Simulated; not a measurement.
# AlAs (F-43m): V_Al-H4, q = 0, part 2 of 3

Aim: the structure, spin and electronic states of V_Al-H4 in AlAs (F-43m) with charge 0. The model is a cell of 64 host atoms with 1 Al taken out and 4 H put in.

Plane-wave PAW DFT, LDA; relaxation and single points of a defect supercell.

So far. Step 2 (Geometry, LDA): Neighbours of the added atoms: H64: As8 1.51, H67 1.95, H65 1.95 Å; H65: As31 1.51, H67 1.91, H66 1.91 Å; H66: As46 1.51, H67 1.91, H65 1.91 Å; H67: As53 1.51, H65 1.91, H66 1.91 Å.

**3. Single point on the relaxed structure**

Level of this step: plane-wave PAW DFT, LDA; single point of a neutral defect supercell on the structure relaxed with LDA.

The relaxed structure is kept and the sampling changed to a 2×2×2 shifted mesh. This run also reports how far each state near the gap is spread, and the spin density at the nuclei.

The sampling is now a 2×2×2 shifted mesh.

q0_M1.point/input.yaml

```yaml
crystal:
  checkpoint: "../q0_M1.relax_smeared.run"
  host: checkpoint
basis:
  ecutwfc: 420
  xc_grid: 2
hamiltonian:
  xc: lda
kpoints:
  mp_grid: { grid: [2, 2, 2], shift: [0.5, 0.5, 0.5] }
magnetization:
  spin_polarized: true
  initial_magnetization: 1
  spin_locking: { lock_magnetization: hard }
scf:
  occupations: { method: fermi_dirac, width: 0.01 }
  max_iter: 80
output:
  forces: true
  eigenvalues: true
  charged_corrections:
    epsilon: 9.51
    static_epsilon: 11.54
    defect_position: [0.5, 0.5, 0.5]
  eigenstates: { localisation: true }
  populations: true
  efg: {}
  band_densities: [{ bands: [v1, v1] }, { bands: [c1, c1] }]
  write_density: true
  write_potential: true
  volumetric_format: npy
  elf: true
checkpoint:
  write: "../q0_M1.point.run"
  compress: false
  write_wavefunctions: false
  write_every: 100000
```

Started as:

```
$ dft run input.yaml --threads 4 --pin off --max-ram 14131MiB --backend cpu --events-out ev --progress --plain --runs-dir out
```

Numbers of over 12 decimals in the logs are rounded to 6 here.

Output:

```text
[...]
crystal.checkpoint: the structure is that of <dir>, a `relax` run, at its step 9: its result, under lda at a charge of 0 e; 67 atoms read, 0 with a starting moment; no density is read with it (checkpoint.read); crystal.structure_sha256 for this input is
[...]
Crystal: 67 atoms, lattice volume = 1426.890 Å³
Basis set: ecut = 420 eV, 27825 PW (Γ), exchange–correlation on 160×160×160 points (8 copies of the dense FFT grid, shifted against one another)
Bands: 356, of which v1, the nominal top of the filled ones, is band 289 counted from 1 (288 counted from 0)
Symmetry: 1 space group operations
[...]
k-points: 4 of 8 (time reversal used)
[...]
Starting moments: Σ|m| = 1 μB on 67 of 67 sites
[...]
SCF iter   1: F=—  HF=-168757.285786 eV  |F-HF|=—  |Δ(HF+E_count)|=         —  Δρ=2.08e-2 (↑2.05e-2 ↓2.08e-2)  dr2=3.23e1  dr2_m=1.02e-2  M=1.000 μB ∫|m|=1.002 μB  β_m=0.30  ethr=3.10e-3  ⟨swp⟩=6.0  Hψ=10962  notcnv=0  defer=32
[...]
SCF iter  10: F=-168746.026001 eV  HF=-168746.026001 eV  |F-HF|=3.87e-9  |Δ(HF+E_count)|=   6.69e-9  Δρ=4.59e-7 (↑4.59e-7 ↓4.56e-7)  dr2=2.34e-8  dr2_m=3.51e-12  M=1.000 μB ∫|m|=1.017 μB  ethr=1.73e-11  ⟨swp⟩=7.0  Hψ=13806  notcnv=0
SCF 1 converged in 10 iterations: F = -168746.026001 eV  dr2 = 2.34e-8
[...]
SCF converged after 10 iterations
Stability checked in part: among states of this total moment the steps that led to this state did not find it unstable. No probe was made; neither looks for a lower state of another moment (fixed_total_moment; see scf.lower_state_search)
Magnetization: 1.0000 μB (289.0000 up, 288.0000 down)
Absolute magnetization: 1.0154 μB (∫|ρ↑−ρ↓|, with the PAW one-centre terms)
[...]
Per-site moments (μB) at R_I (Å): [(0.00501834, 1.003274), (0.00409937, 1.000715), (0.00409665, 1.000682), [... 64 left out ...]
Free energy (F): -168746.026001 eV
[...]
Internal energy: -168746.020637 eV  (E = F + TS)
E sigma→0 (E₀):  -168746.023319 eV
Entropy (-TS):   -0.005364 eV (-0.080 meV/atom)
Fermi energy:    7.974369 (↑ 7.986218, ↓ 6.998896) eV
[...]
--- Forces (eV/Å), atoms counted from 1 ---
  atom   1  Al    -0.04968403    -0.04973702     0.04889806
  atom   2  Al    -0.05196390     0.04789988    -0.04952168
  [... 5 atoms left out ...]
  atom   8  As    -0.03639868    -0.03663732     0.03523153
  [... 22 atoms left out ...]
  atom  31  As    -0.04452042     0.05602388    -0.05754049
  [... 12 atoms left out ...]
  atom  44  Al     0.01611499    -0.02339788    -0.05364194
  [... 1 atom left out ...]
  atom  46  As     0.05828905     0.05620236     0.04367546
  [... 6 atoms left out ...]
  atom  53  As     0.05765170    -0.04517233    -0.05845755
  [... 4 atoms left out ...]
  atom  58  Al     0.01634410     0.01590288     0.06602921
  [... 5 atoms left out ...]
  atom  64  H      0.13766293     0.13788554    -0.13705163
  atom  65  H      0.12303539    -0.14971360     0.15033426
  atom  66  H     -0.15054761    -0.14983900    -0.12322233
  atom  67  H     -0.14958152     0.12381246     0.14972410
  max |Σ_I F_I| component: 7.79e-7 eV/Å
--- PAW observables at the nuclei: V_zz in 10²¹ V/m², potentials from the cell's mean, atoms counted from 1 ---
  [... 14 lines on atoms farther from the defect left out ...]
  atom   8  As V_zz =   +12.729869   η = 0.0003   by run symmetry: allowed
            electrostatic potential = -4513.089026 V   contact ρ = 234342.421429 e/Å³   contact ρ_s (e/Å³): all electrons +0.560510, valence +0.532425
  [... 44 lines on atoms farther from the defect left out ...]
  atom  31  As V_zz =   +12.735421   η = 0.0022   by run symmetry: allowed
[...]
atom  44  Al V_zz =    +0.506753   η = 0.5068   by run symmetry: allowed
[...]
atom  46  As V_zz =   +12.734129   η = 0.0018   by run symmetry: allowed
[...]
atom  53  As V_zz =   +12.731293   η = 0.0021   by run symmetry: allowed
[...]
atom  58  Al V_zz =    +0.491164   η = 0.4803   by run symmetry: allowed
[...]
atom  64  H  V_zz =    +1.445671   η = 0.0000   by run symmetry: allowed
[...]
atom  65  H  V_zz =    +1.451229   η = 0.0043   by run symmetry: allowed
[...]
atom  66  H  V_zz =    +1.451368   η = 0.0043   by run symmetry: allowed
[...]
atom  67  H  V_zz =    +1.451260   η = 0.0043   by run symmetry: allowed
[...]
--- Band table (eV; the first three rows and the last of 8) ---
[...]
[... further k-points left out ...]
--- Löwdin populations: 67 sites ---
  site symbol       q [e]    m [muB]
     0     Al      2.6047     0.0232
     1     Al      2.6024     0.0205
  [... 5 atoms left out ...]
     7     As     15.1867     0.0160
  [... 22 atoms left out ...]
    30     As     15.1755     0.0091
  [... 12 atoms left out ...]
    43     Al      2.6047     0.0181
  [... 1 atom left out ...]
    45     As     15.1755     0.0091
  [... 6 atoms left out ...]
    52     As     15.1754     0.0091
  [... 4 atoms left out ...]
    57     Al      2.6071     0.0217
  [... 5 atoms left out ...]
    63      H      0.9819     0.0048
    64      H      0.9790     0.0051
    65      H      0.9790     0.0051
    66      H      0.9790     0.0051
  spilling = 0.003037 (of n_electrons = 577.000000)
--- Band densities, each state counted as filled ---
  window                                       electrons  max residual (eV)  cut levels
  bands: [v1, v1]                    1.000000 + 1.000000             3.7e-4           0
  bands: [c1, c1]                    1.000000 + 1.000000             3.7e-4           2
```

The job ended after 6.3 min (4 threads of Arm Neoverse V2, shared host; peak memory 8.9 GiB; 24 min of CPU time).

The column dr2 measures how far the density is from self-consistency, as an energy; F and HF (Harris–Foulkes) agree once it is small.

Under LDA at a 2×2×2 shifted mesh the largest force component on this structure is 0.15 eV/Å, so it isn't at rest in these settings.

States next to the filling edge at the first k-point, on the run's own zero (eigenstates.tsv). The participation number counts the atoms that a state is spread over, of 67; bands count from 0.

```
spin  band  energy (eV)  occupation  participation  largest share on  share
down   282        5.433        1.00           51.0              As56   0.04
down   283        5.676        1.00           43.9              As13   0.05
down   284        5.677        1.00           43.9              As22   0.05
down   285        5.707        1.00           45.0              As48   0.04
down   286        6.004        1.00           50.8               As5   0.03
down   287        6.004        1.00           50.8               As6   0.03
down   288        7.974        0.00           62.3              Al17   0.02
down   289        8.068        0.00           59.5               Al2   0.03
down   290        8.068        0.00           59.5               Al4   0.03
down   291        8.372        0.00           60.2               As8   0.04
down   292        8.582        0.00           56.5              As31   0.03
  up   283        5.669        1.00           43.9              As13   0.05
  up   284        5.669        1.00           43.9              As22   0.05
  up   285        5.700        1.00           45.0              As48   0.04
  up   286        5.996        1.00           50.8               As5   0.03
  up   287        5.996        1.00           50.8               As6   0.03
  up   288        7.927        1.00           62.0              Al17   0.02
  up   289        8.052        0.00           59.5               Al2   0.03
  up   290        8.052        0.00           59.5               Al4   0.03
  up   291        8.352        0.00           59.3               As8   0.04
  up   292        8.561        0.00           56.8              As31   0.03
  up   293        8.663        0.00           56.5              Al49   0.03
```

Valence electrons by atom (Löwdin), nearest atoms first, with the excess over far atoms of the same element, which can also hold differences between inequivalent host sites (the log counts sites from 0):

```
atom  distance from the centre (Å)  electrons  excess
 H66                          1.17      0.979       -
 H67                          1.17      0.979       -
 H65                          1.18      0.979       -
 H64                          1.21      0.982       -
As46                          2.68     15.175  -0.178
As53                          2.68     15.175  -0.178
As31                          2.69     15.175  -0.178
 As8                          2.72     15.187  -0.167
```

The atoms' spheres hold 0.19 of the 1 μB, none over 0.01 μB.

Isotropic hyperfine couplings from the contact spin densities (Fermi contact term with core polarisation, no dipolar part), the largest:

```
atom  isotope  distance from the centre (Å)  contact spin density (e/Å³)  A (MHz)
As63     75As                          7.31                        0.674     76.7
As24     75As                          4.69                        0.650     73.9
As16     75As                          4.68                        0.650     73.9
As40     75As                          4.67                        0.650     73.9
As56     75As                          6.15                        0.637     72.5
As32     75As                          6.16                        0.637     72.5
As48     75As                          6.15                        0.637     72.5
 As8     75As                          2.72                        0.561     63.8
 Al9     27Al                          7.95                        0.134     23.1
Al33     27Al                          7.95                        0.134     23.1
```

Valence density in the ac plane at fractional y = 0.500, through the centre, with atoms of Al within 0.45 Å of it. It is the smooth field of the valence electrons, not physical close to the nuclei.

Ten even steps from '_' (0.02 e/Å³) to '@' (0.22 e/Å³), each cell a mean:
```
--++%%##==::..______..--++%%##==--++%%##==::..______..--++%%##==
##%%@@%%++--::....::--++##@@@@%%##%%@@%%**==::....::--==##@@@@%%
++**######**++======++**####****++**######**++======++########**
::--==**##%%%%####%%%%%%**++--::::--==++##%%%%####%%@@%%##++--::
__..::==**@@%%**++##@@##++--....__..::--**%%@@**++##@@%%++--....
____..--++%%++::::==%%**--..________..::++##**--::--####==::____
____..--**%%##==--**%%**--..________..::++##%%==--++%%##==::..__
....--++##@@@@%%##%%##**==::..______..--++##%%%%##%%@@%%++--::..
--==++######**++++++++====--::....::--====++++++++****####**++==
##%%%%%%##++--::::::::--==++++==--++**++==--::::::--==++##%%%%##
++%%@@%%++--..______....--**##++++**%%++--..______..::==**%%@@**
::==####==::__________..::======--==++--..__________..::++##**::
--++%%##==::..________..::++++====++**==::__________..--++%%##==
##%%@@%%++--::........::==**##++==**##++--::........--==##%%@@%%
++**######**==----------======--::--======--------==++**######**
::--==**##%%####******++==::....__..::--==++****####%%%%##++--::
__..::==**%%%%****%%%%**--..________..::==##%%##**##@@%%++--....
____..--++%%++::::++%%**--..________..::==####--::==####==::..__
____..--**%%**--::++%%**==::..______..--++%%##--::==%%##==::..__
..::--++##@@@@####%%@@##++--::......--++##%%@@####%%@@%%**==::..
--==++##%%%%##******######**==----==++########******##%%##**==--
##%%%%%%##++==--::--==**##%%%%####%%%%%%##++==::::--==**##%%%%##
++%%@@%%++--....__..::==**%%@@**++##@@%%++--....__..::==**%%@@**
::==####==::________..--++%%**--::==####==::________..--++%%**--
```
Columns run along a (11.3 Å), rows up along c (11.3 Å). Atoms in or near the plane, at fractional coordinates: Al at (0.00, 0.00), Al at (0.24, 0.24), Al at (0.00, 0.50), Al at (0.24, 0.75), Al at (0.50, 0.00), Al at (0.75, 0.25), Al at (0.75, 0.75).

Electrostatic potential energy in the ac plane at fractional y = 0.500, through the centre, with atoms of Al within 0.45 Å of it. With pseudopotentials it is smooth inside the atoms' cores, unlike the true potential.

Ten even steps from '0' (-11 eV) to '9' (11 eV), each cell a mean:
```
30268999999985013026899999998501
13688999999987421368899999998742
78888888888888877888888888888887
99998765467889999999887545788999
99998510004799999999862000378999
99997304502789999999850352068999
99998401203799999999850120168999
99998742246899999999875223688999
88888888888999999999988888888888
56788999999999899889999999998875
00478999999998888888999999998620
51168999999999888889999999998403
30268999999998888889999999998501
13688999999998888889999999998742
78888899999999999999999999988887
99998876678899999999987667788999
99998620015899999999873000478999
99997303402799999999850241068999
99997303302799999999850231168999
99998631026889999999874112578999
89988877778888988998888777888899
56788999999988755678899999998875
00478999999986200047899999998620
51168999999984035116899999998403
```
Columns run along a (11.3 Å; values clipped at the 3rd and 97th percentile), rows up along c (11.3 Å). Atoms in or near the plane, at fractional coordinates: Al at (0.00, 0.00), Al at (0.24, 0.24), Al at (0.00, 0.50), Al at (0.24, 0.75), Al at (0.50, 0.00), Al at (0.75, 0.25), Al at (0.75, 0.75).

ELF in the ac plane at fractional y = 0.500, through the centre, with atoms of Al within 0.45 Å of it. It is the smooth field of the valence electrons, not physical close to the nuclei.

Ten even steps from '0' (0.01) to '9' (0.71), each cell a mean:
```
02664100001357410166420000135741
47986421013579954798642111357985
46787753346788754688765334677875
13468986579876421356788657997542
01247972158753100124687214886310
00025511105531000002452010463100
00135731026631000002575101564200
01357985478742000013688646986421
34678875456544310244566546787753
57987642123358732597432213468886
15885310000258732697310001247873
10453100000012211232100000024520
01664200000124421354100000135741
47986421011369832698421001357995
46787653234457621466444334678875
13568886577643200123577657887642
00247873268741000013587425885310
00125510115531000002463010463100
00136730016642000013574001574200
01358984379864210135798536996421
34678886568876533467887556887653
57887642235689865798764223567886
15885310012468732588531001246873
10453100000246211045310000024520
```
Columns run along a (11.3 Å), rows up along c (11.3 Å). Atoms in or near the plane, at fractional coordinates: Al at (0.00, 0.00), Al at (0.24, 0.24), Al at (0.00, 0.50), Al at (0.24, 0.75), Al at (0.50, 0.00), Al at (0.75, 0.25), Al at (0.75, 0.75).

(Continued in part 3 of 3.)

[Logs are printed without paths, hosts, clocks, repeated set-up lines and the standing remarks that a program may print on its own settings, such as how far it seeks lower states.]

[Hosts, paths, dates, database ids (printed as entryN), source tags and the programs' standing remarks are cut or masked in the printed files.]

[A defect's name tells the site on which it was built; relaxed atoms can leave that site.]

[For some hosts the program warned that the k-mesh of the response run may be too coarse for force constants and the static dielectric constant; such warnings are not shown here.]
